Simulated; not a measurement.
# InP (F-43m): modes against biaxial strain in the (001) plane, part 2 of 3

Aim: how do the optical modes of InP (F-43m) shift and split under this strain?

DFT PBE, scalar-relativistic, plane waves, PAW; PAW set soft_1.

So far. Step 4 (Tight relaxation): The forces vanish by symmetry and the pressure is 0.007 GPa, within the tolerances set. The cell now holds 26.46 Å³/atom.

The database entry behind the starting cell differs from later determinations by our own check (0.1 to 0.3 % short, probably kX units), so it need not match the best structure at ambient conditions.

In doubt: the program warns that the response may not be converged on this k-mesh (step 5), which bears on the force constants and all frequencies.

### Step 5. Zone-centre response at rest

The modes at rest are the reference of the series, and the response to a field gives the dielectric tensor and the Born charges.

Contents of input.yaml:

```yaml
crystal:
  lattice:
    - [0.0, 2.9798598427, 2.9798598427]
    - [2.9798598427, 0.0, 2.9798598427]
    - [2.9798598427, 2.9798598427, 0.0]
  atoms:
    - { symbol: P, position: [0.75, 0.75, 0.75] }
    - { symbol: In, position: [0.0, 0.0, 0.0] }
kpoints:
  mp_grid: { grid: [20, 20, 20] }
hamiltonian:
  xc: pbe
  pseudopotentials: { kind: paw, paw: { folder: soft_1 } }
scf:
  occupations: { method: fixed }
output:
  eigenvalues: true
phonons:
  method: dfpt
  dielectric: true
  rigid_motions: translations
```

Command:

```
dft run input.yaml --threads 4 --pin off --max-ram 10240MiB --backend cpu --events-out ev --progress --plain --runs-dir out
```

Numbers of over 12 decimals in the logs are rounded to 6 here.

The program printed:

```text
[...]
Crystal: 2 atoms, lattice volume = 52.920 Å³
Basis set: ecut = 420 eV, 1037 PW (Γ), exchange–correlation on 60×60×60 points (8 copies of the dense FFT grid, shifted against one another)
Bands: 13, of which v1, the nominal top of the filled ones, is band 9 counted from 1 (8 counted from 0)
Symmetry: 24 space group operations
k-points: 1166 of 8000 (irreducible under 4 space group operations, time reversal used)
[...]
SCF iter   1: F=—  HF=-6354.283949 eV  |F-HF|=—  |Δ(HF+E_count)|=         —  Δρ=3.29e-2  dr2=8.34e-1  ethr=3.10e-3  ⟨swp⟩=5.0  Hψ=81772  notcnv=0  defer=2212
[...]
SCF iter   8: F=-6354.076963 eV  HF=-6354.076963 eV  |F-HF|=3.27e-11  |Δ(HF+E_count)|=   1.91e-9  Δρ=3.56e-7  dr2=5.94e-11  ethr=1.00e-12  ⟨swp⟩=9.4  Hψ=123081  notcnv=0
SCF 1 converged in 8 iterations: F = -6354.076963 eV  dr2 = 5.94e-11
[...]
NSCF: frozen V_eff on 1 k-points
DFPT response loops at Γ: preconditioner auto → none (the input reference at scf.mixing.eps_inf says where Resta's filter doesn't serve); β = 0.50; Broyden in place of MSR1
── the response to a field inside a basis, on 22×22×22 k-points: an SCF that follows is theirs, and a resumed run solves both again ──
Bands: 10, of which v1, the nominal top of the filled ones, is band 9 counted from 1 (8 counted from 0)
k-points: 1012
[...]
Eigensolver: Dense (1012 Hₖ)
SCF iter   1: F=—  HF=-6354.074788 eV  |F-HF|=—  |Δ(HF+E_count)|=         —  Δρ=1.17e-4  dr2=1.18e-6  ethr=1.00e-1
[...]
SCF iter   3: F=-6354.074790 eV  HF=-6354.074790 eV  |F-HF|=2.07e-8  |Δ(HF+E_count)|=   6.34e-7  Δρ=1.14e-5  dr2=4.10e-8  ethr=1.94e-9
SCF 1 converged in 3 iterations: F = -6354.074790 eV  dr2 = 4.10e-8
[...]
WARN: field response: ε∞ stands inside a basis, on 22×22×22 points; the force constants stand on the 20×20×20 k-mesh, whose period is 10.49 times the interband length at k = (0.0000, 0.0000, 0.0000), direct gap 0.441 eV, under 14: take them and everything formed from them as unconverged, and compare with a denser kpoints.mp_grid
SCF converged after 8 iterations
Free energy (F): -6354.076963 eV
[...]
Internal energy: -6354.076963 eV  (E = F + TS)
E sigma→0 (E₀):  -6354.076963 eV
Fermi energy:    6.408152 eV
[...]
--- Band table (eV; the first three rows and the last of 1166) ---
  k-point 0: bands = [... 5 lower, -4.7771, 6.4082, 6.4082, 6.4082, 6.8490, 10.4955, 10.4955, 10.4955]
  k-point 1: bands = [... 5 lower, -4.7504, 5.9197, 6.3781, 6.3781, 7.2581, 10.4944, 10.5422, 10.5422]
  k-point 2: bands = [... 5 lower, -4.6712, 5.2211, 6.2946, 6.2946, 7.7038, 10.5389, 10.6703, 10.6703]
  k-point 1165: bands = [... 5 lower, -2.5529, 1.0107, 3.6611, 3.7166, 10.5832, 10.6937, 11.8510, 12.6141]
--- Phonons (Γ-DFPT): 2 representative perturbations + reference, on 1166 of 8000 k-points (Σ response iterations 6) ---
  k mesh reduced under 4 symmetry operations, with k and −k counted as one. Each operation leaves every solved perturbation unchanged. A smaller set is not considered because the run solves the response to a homogeneous field
  ASR residual: 9.768e-5 → 0.000e0 eV/Å²; symmetrization residual: 1.412e-6 eV/Å²
  ASR residual per site (eV/Å²): 9.77e-5 4.89e-5
  Γ frequencies (cm⁻¹): 0.00 0.00 0.00 284.13 284.13 284.13
  ε∞ (high-frequency dielectric tensor):
       11.879262     0.000000    -0.000000
        0.000000    11.879262     0.000000
       -0.000000     0.000000    11.879262
  ε⁰ (static dielectric tensor: ions relaxed, cell fixed):
       15.081916    -0.000000    -0.000000
       -0.000000    15.081916     0.000000
       -0.000000     0.000000    15.081916
  ε⁰ − ε∞ (ionic part):
        3.202653    -0.000000    -0.000000
       -0.000000     3.202653     0.000000
       -0.000000     0.000000     3.202653
  softest optical mode at Γ: 284.13 cm⁻¹; the repairs (sum rule, projections) moved no ω² at Γ by more than (0.97 cm⁻¹)²
  Born effective charges Z* (e; rows j = field, columns β = displacement):
    site 0:
        -2.60435    0.00000    0.00000
         0.00000   -2.60435   -0.00000
         0.00000   -0.00000   -2.60435
    site 1:
         2.60435   -0.00000   -0.00000
        -0.00000    2.60435    0.00000
        -0.00000    0.00000    2.60435
  Z* charge neutrality: 2.144e-4 e pre-enforcement
  solved inside a basis spanned on kpoints, on 22×22×22 k-points transformed towards the longest dipole: ε∞ is read to err by 3.6e-2, Z* by 1.4e-2 e (field_mesh: kpoints solves on kpoints); Z* is corrected for what the basis lacks
  optical modes at Γ without the LO–TO term, one row a degenerate level:
      ω (cm⁻¹)  modes    IR ((D/Å)²/amu)
        284.13      3            19.2447
  optical modes at Γ + LO–TO along q̂ = [1.0000, 0.0000, 0.0000]:
      ω (cm⁻¹)  modes    IR ((D/Å)²/amu)
        284.13      2            12.8298
        320.14      1             6.4149
  optical modes at Γ + LO–TO along q̂ = [0.0000, 1.0000, 0.0000]:
      ω (cm⁻¹)  modes    IR ((D/Å)²/amu)
        284.13      2            12.8298
        320.14      1             6.4149
  optical modes at Γ + LO–TO along q̂ = [0.0000, 0.0000, 1.0000]:
      ω (cm⁻¹)  modes    IR ((D/Å)²/amu)
        284.13      2            12.8298
        320.14      1             6.4149
```

It took 2.5 min on 4 threads of Arm Neoverse V1, shared host; peak memory 3.1 GiB.

Numbers from this step:

| Property | Result |
| --- | --- |
| sum-rule residual before enforcement | 9.77e-5 eV/Å² |
| miss of the charge sum rule | 2.14e-4 e |
| estimated error of the dielectric tensor | 0.03636 |
| estimated error of the Born charges | 0.01377 e |
| point group | -43m |
| highest optical mode at the zone centre (no LO-TO term) | 284.1 cm⁻¹ |
| lowest optical zone-centre mode | 284.1 cm⁻¹ |
| mean high-frequency dielectric constant | 11.88 |
| largest Born charge (third of the trace) | -2.604 e |
| mean static dielectric constant | 15.08 |
| top of the zone-centre spectrum with the field | 320.1 cm⁻¹ |

Without the LO-TO term. Patterns of degenerate modes are one choice out of their space. Modes at Γ, with each element's share of the kinetic energy:

| mode | frequency (cm⁻¹) | symmetry | P % | In % |
| --- | --- | --- | --- | --- |
| 1 | 0.0 | acoustic | 21 | 79 |
| 2 | 0.0 | acoustic | 21 | 79 |
| 3 | 0.0 | acoustic | 21 | 79 |
| 4 | 284.1 | T2 | 79 | 21 |
| 5 | 284.1 | T2 | 79 | 21 |
| 6 | 284.1 | T2 | 79 | 21 |

Displacements in mode 6 (284.1 cm⁻¹), the largest set to 1:
```
P1   0.00  1.00  0.00
In2  0.00 -0.27  0.00
```

Optical modes at the zone centre, without and with the macroscopic field of the longitudinal modes; each column is sorted by frequency, so a row need not hold one and the same mode. Modes with and without the field, by row:

| rank among optical modes | no field (cm⁻¹) | q along (1, 0, 0) (cm⁻¹) |
| --- | --- | --- |
| 1 | 284.1 | 284.1 |
| 2 | 284.1 | 284.1 |
| 3 | 284.1 | 320.1 |

Born charge (rows field, columns displacement) (e), principal values of the symmetric part by kind of site:

| atom | atoms with these values | low | middle | high | mean |
| --- | --- | --- | --- | --- | --- |
| P1 | 1 | -2.60 | -2.60 | -2.60 | -2.60 |
| In2 | 1 | 2.60 | 2.60 | 2.60 | 2.60 |

In full for In2:

```
2.60 0.00 0.00
0.00 2.60 0.00
0.00 0.00 2.60
```

High-frequency dielectric tensor:

```
11.88  0.00  0.00
 0.00 11.88  0.00
 0.00  0.00 11.88
```

Static dielectric tensor (ions relaxed, fixed cell):

```
15.08  0.00  0.00
 0.00 15.08  0.00
 0.00  0.00 15.08
```

Transverse modes. Lines of the infrared spectrum (strongest = 100):

| position (cm⁻¹) | label | relative intensity |
| --- | --- | --- |
| 284 | T2 | 100 |

Before it was imposed, the acoustic sum rule was missed by 9.8e-5 eV/Å² and the charge sum rule by 2.1e-4 e. Small misses are needed for a sound result but don't prove that mesh and cutoff are converged. The lowest optical mode is real, 284 cm⁻¹.

The log warns of the k mesh: “the force constants stand on the 20×20×20 k-mesh, whose period is 10.49 times the interband length at k = (0.0000, 0.0000, 0.0000), direct gap 0.441 eV, under 14: take them and everything formed from them as unconverged”. So the frequencies of this run count as unconverged too.

### Step 6. A member of the series: biaxial strain of +3 % in the (001) plane

The cell takes a biaxial strain of +3 % in the (001) plane. The strained lengths are held, while the rest of the cell and the atoms relax.

Contents of input.yaml:

```yaml
crystal:
  lattice:
    - [0.0, 3.0692556379, 2.9164558254]
    - [3.0692556379, 0.0, 2.9164558254]
    - [3.0692556379, 3.0692556379, 0.0]
  atoms:
    - { symbol: P, position: [0.75, 0.75, 0.75] }
    - { symbol: In, position: [0.0, 0.0, 0.0] }
  conventional_axes: [[-1, 1, 1], [1, -1, 1], [1, 1, -1]]
kpoints:
  mp_grid: { grid: [20, 20, 20] }
hamiltonian:
  xc: pbe
  pseudopotentials: { kind: paw, paw: { folder: soft_1 } }
scf:
  occupations: { method: gaussian, width: 0.02 }
output:
  forces: true
  stress: true
  eigenvalues: true
relax:
  adjacent_minimum: "off"
  f_tol: 0.001
  max_steps: 60
  cell: { stress_tol: 0.01, fix: [a, b, gamma] }
```

The program printed:

```text
[...]
Crystal: 2 atoms, lattice volume = 54.948 Å³
Basis set: ecut = 420 eV, 1081 PW (Γ), exchange–correlation on 60×60×60 points (8 copies of the dense FFT grid, shifted against one another)
Bands: 13, of which v1, the nominal top of the filled ones, is band 9 counted from 1 (8 counted from 0)
Symmetry: 8 space group operations
[...]
k-points: 641 of 8000 (time reversal used)
[...]
k-point 640: bands = [... 5 lower, -2.7476, 0.9049, 3.8172, 3.8172, 7.8013, 8.0025, 15.1445, 15.1445]
--- Relaxed structure (3 steps of the walk, 3 accepted, 1 SCFs on fresh bases) ---
[...]
cell:  # Å, volume = 54.3335 Å³
    - [0, 3.0692556379, 2.883843]
    - [3.0692556379, 0, 2.883843]
    - [3.0692556379, 3.0692556379, 0]
  atoms:
    - { symbol: P, position: [0.750000, 0.750000, 0.750000] }
    - { symbol: In, position: [0, 0, 0] }
[key lines of the parts left out:]
SCF converged after 6 iterations
Free energy (F): -6354.053494 eV
Fermi energy:    6.317216 eV
P = ⅓ Tr σ = -1.5366 GPa (-15.366 kbar)
```

It took 49 s on 4 threads; peak memory 0.85 GiB.

The steps of the relaxation:

| step | energy less that of the first step (eV) | largest force component (eV/Å) | pressure (GPa) | volume (Å³) |
| --- | --- | --- | --- | --- |
| 1 | 0.0000 | 0.0000 | -2.08 | 54.95 |
| 2 | -0.0016 | 0.0000 | -1.56 | 54.36 |
| 3 | -0.0016 | 0.0000 | -1.54 | 54.33 |
| 4* | -0.0015 | 0.0000 | -1.54 | 54.33 |

Relaxation steps marked * repeat the geometry before them on a plane-wave basis chosen anew for their cell, so energy and pressure can jump there.

Forces are held to the 8 operations that the run works with; a distortion that breaks them can't arise in this run.

| conventional cell, symmetrised | before | after | change |
| --- | --- | --- | --- |
| a (Å) | 4.341 | 4.341 | -0.0 % |
| b (Å) | 4.341 | 4.341 | -0.0 % |
| c (Å) | 5.833 | 5.768 | -1.1 % |
| volume (Å³/atom) | 27.47 | 27.17 | -1.1 % |

The relaxed structure:

```xyz
2
Lattice="0.0000 3.0693 2.8838 3.0693 0.0000 2.8838 3.0693 3.0693 0.0000" Properties=species:S:1:pos:R:3 pbc="T T T"
P     4.6039    4.6039    4.3258
In    0.0000    0.0000    0.0000
```

Numbers from this step:

- pressure: -1.537 GPa
- volume per atom: 27.17 Å³
- gap on the k-mesh: 0.1133 eV

The forces vanish by symmetry.

### Step 7. Modes of this member: biaxial strain of +3 % in the (001) plane

The zone-centre modes follow for biaxial strain of +3 % in the (001) plane.

input.yaml, the sections that differ from step 6:

```yaml
crystal:
  lattice:
    - [0.0, 3.0692556379, 2.8838425727]
    - [3.0692556379, 0.0, 2.8838425727]
    - [3.0692556379, 3.0692556379, 0.0]
  atoms:
    - { symbol: P, position: [0.75, 0.75, 0.75] }
    - { symbol: In, position: [0.0, 0.0, 0.0] }
output:
  eigenvalues: true
phonons:
  method: dfpt
# kpoints, hamiltonian, scf: as in step 6
# relax: removed
```

The program printed:

```text
zone centre: on kpoints.mp_grid the ground state, and the responses unless they are solved on pairs of k-points, stand on 1166 of the mesh's 8000 k-points, reduced under 4 symmetry operations, with k and −k counted as one. Each operation leaves every solved displacement unchanged or reverses it
[...]
Crystal: 2 atoms, lattice volume = 54.333 Å³
Basis set: ecut = 420 eV, 1057 PW (Γ), exchange–correlation on 60×60×60 points (8 copies of the dense FFT grid, shifted against one another)
Bands: 13, of which v1, the nominal top of the filled ones, is band 9 counted from 1 (8 counted from 0)
Symmetry: 8 space group operations
k-points: 1166 of 8000 (irreducible under 4 space group operations, time reversal used)
[...]
SCF iter   1: F=—  HF=-6354.251923 eV  |F-HF|=—  |Δ(HF+E_count)|=         —  Δρ=3.19e-2  dr2=8.14e-1  ethr=3.10e-3  ⟨swp⟩=6.7  Hψ=106600  notcnv=0
[...]
SCF iter   9: F=-6354.053494 eV  HF=-6354.053494 eV  |F-HF|=5.46e-12  |Δ(HF+E_count)|=  3.55e-11  Δρ=8.34e-8  dr2=5.23e-12  ethr=1.00e-12  ⟨swp⟩=8.0  Hψ=88248  notcnv=0
SCF 1 converged in 9 iterations: F = -6354.053494 eV  dr2 = 5.23e-12
[...]
SCF converged after 9 iterations
Free energy (F): -6354.053494 eV
[...]
Internal energy: -6354.053494 eV  (E = F + TS)
E sigma→0 (E₀):  -6354.053494 eV
Fermi energy:    6.317214 eV
[...]
--- Band table (eV; the first three rows and the last of 1166) ---
  k-point 0: bands = [... 5 lower, -4.9162, 6.0107, 6.0107, 6.2606, 6.3739, 10.1303, 10.2340, 10.2340]
  k-point 1: bands = [... 5 lower, -4.8907, 5.5525, 5.9792, 6.1597, 6.8339, 10.1256, 10.2764, 10.2780]
  k-point 2: bands = [... 5 lower, -4.8149, 4.8759, 5.8916, 6.0840, 7.2805, 10.1398, 10.3904, 10.4205]
  k-point 1165: bands = [... 5 lower, -2.7476, 0.9049, 3.8172, 3.8172, 7.8013, 8.0025, 15.1445, 15.1445]
[...]
ASR residual: 7.543e-5 → 0.000e0 eV/Å²; symmetrization residual: 2.501e-6 eV/Å²
  ASR residual per site (eV/Å²): 7.54e-5 2.18e-5
  Γ frequencies (cm⁻¹): 0.00 0.00 0.00 270.01 274.30 274.30
  non-analytic LO–TO correction: not included (Born effective charges unavailable; polar crystals: no LO–TO splitting at Γ)
```

Wall time 89 s (4 threads); peak memory 2.4 GiB; 5.7 min of CPU time.

This step gave:

* sum-rule residual before enforcement: 7.54e-5 eV/Å²
* point group: -42m
* highest optical mode at the zone centre (no LO-TO term): 274.3 cm⁻¹
* lowest optical zone-centre mode: 270.0 cm⁻¹

Without the LO-TO term. Patterns of degenerate modes are one choice out of their space. The modes at Γ (shares of kinetic energy by element, %):

| mode | frequency (cm⁻¹) | symmetry | P % | In % |
| --- | --- | --- | --- | --- |
| 1 | 0.0 | acoustic | 21 | 79 |
| 2 | 0.0 | acoustic | 21 | 79 |
| 3 | 0.0 | acoustic | 21 | 79 |
| 4 | 270.0 | B2 | 79 | 21 |
| 5 | 274.3 | E | 79 | 21 |
| 6 | 274.3 | E | 79 | 21 |

Without the LO-TO term the lowest optical mode is real, 270 cm⁻¹, and the highest lies at 274.3 cm⁻¹.

### Step 8. Relaxation of a member: biaxial strain of -4 % in the (001) plane

The cell takes a biaxial strain of -4 % in the (001) plane. The strained lengths are held, while the rest of the cell and the atoms relax.

input.yaml, the sections that differ from step 7:

```yaml
crystal:
  lattice:
    - [0.0, 2.8606654491, 3.0726396818]
    - [2.8606654491, 0.0, 3.0726396818]
    - [2.8606654491, 2.8606654491, 0.0]
  atoms:
    - { symbol: P, position: [0.75, 0.75, 0.75] }
    - { symbol: In, position: [0.0, 0.0, 0.0] }
  conventional_axes: [[-1, 1, 1], [1, -1, 1], [1, 1, -1]]
output:
  forces: true
  stress: true
  eigenvalues: true
relax:
  adjacent_minimum: "off"
  f_tol: 0.001
  max_steps: 60
  cell: { stress_tol: 0.01, fix: [a, b, gamma] }
# kpoints, hamiltonian, scf: as in step 7
# phonons: removed
```

The program printed:

```text
[...]
Crystal: 2 atoms, lattice volume = 50.289 Å³
Basis set: ecut = 420 eV, 967 PW (Γ), exchange–correlation on 60×60×60 points (8 copies of the dense FFT grid, shifted against one another)
Bands: 13, of which v1, the nominal top of the filled ones, is band 9 counted from 1 (8 counted from 0)
Symmetry: 8 space group operations
[...]
k-points: 641 of 8000 (time reversal used)
[...]
k-point 640: bands = [... 5 lower, -2.3813, 0.8881, 4.9509, 4.9509, 9.0188, 9.6737, 15.5186, 16.4695]
--- Relaxed structure (3 steps of the walk, 3 accepted, 1 SCFs on fresh bases) ---
[...]
cell:  # Å, volume = 50.7847 Å³
    - [0, 2.8606654491, 3.102904]
    - [2.8606654491, 0, 3.102904]
    - [2.8606654491, 2.8606654491, 0]
  atoms:
    - { symbol: P, position: [0.75, 0.75, 0.750000] }
    - { symbol: In, position: [0, 0, 0] }
[key lines of the parts left out:]
SCF converged after 6 iterations
Free energy (F): -6354.028431 eV
Fermi energy:    7.299187 eV
P = ⅓ Tr σ = 2.5491 GPa (25.491 kbar)
```

Run time: 49 s. Hardware: 4 threads; peak memory 0.81 GiB; 3.2 min of CPU time.

Relaxation path:

| step | energy less that of the first step (eV) | largest force component (eV/Å) | pressure (GPa) | volume (Å³) |
| --- | --- | --- | --- | --- |
| 1 | 0.0000 | 0.0000 | 3.30 | 50.29 |
| 2 | -0.0016 | 0.0000 | 2.51 | 50.81 |
| 3 | -0.0017 | 0.0000 | 2.55 | 50.78 |
| 4* | -0.0017 | 0.0000 | 2.55 | 50.78 |

Relaxation steps marked * repeat the geometry before them on a plane-wave basis chosen anew for their cell, so energy and pressure can jump there.

The run keeps the 8 symmetry operations that it works with, so distortions that break them were not tested.

| conventional cell, symmetrised | before | after | change |
| --- | --- | --- | --- |
| a (Å) | 4.046 | 4.046 | +0.0 % |
| b (Å) | 4.046 | 4.046 | +0.0 % |
| c (Å) | 6.145 | 6.206 | +1.0 % |
| volume (Å³/atom) | 25.14 | 25.39 | +1.0 % |

Final coordinates:

```
P In
1.0
     0.00000    2.86067    3.10290
     2.86067    0.00000    3.10290
     2.86067    2.86067    0.00000
P In
1 1
Direct
  0.75000 0.75000 0.75000
  0.00000 0.00000 0.00000
```

Numbers from this step:

* pressure: 2.549 GPa
* gap on the k-mesh: 0.4854 eV
* volume per atom: 25.39 Å³

The forces vanish by symmetry.

The cell grew by 1.0 % in volume.

(Continued in part 3 of 3.)

[Logs are printed without paths, hosts, clocks, repeated set-up lines and the standing remarks that a program may print on its own settings, such as how far it seeks lower states.]

[Hosts, paths, dates, database ids (printed as entryN), source tags and the programs' standing remarks are cut or masked in the printed files.]
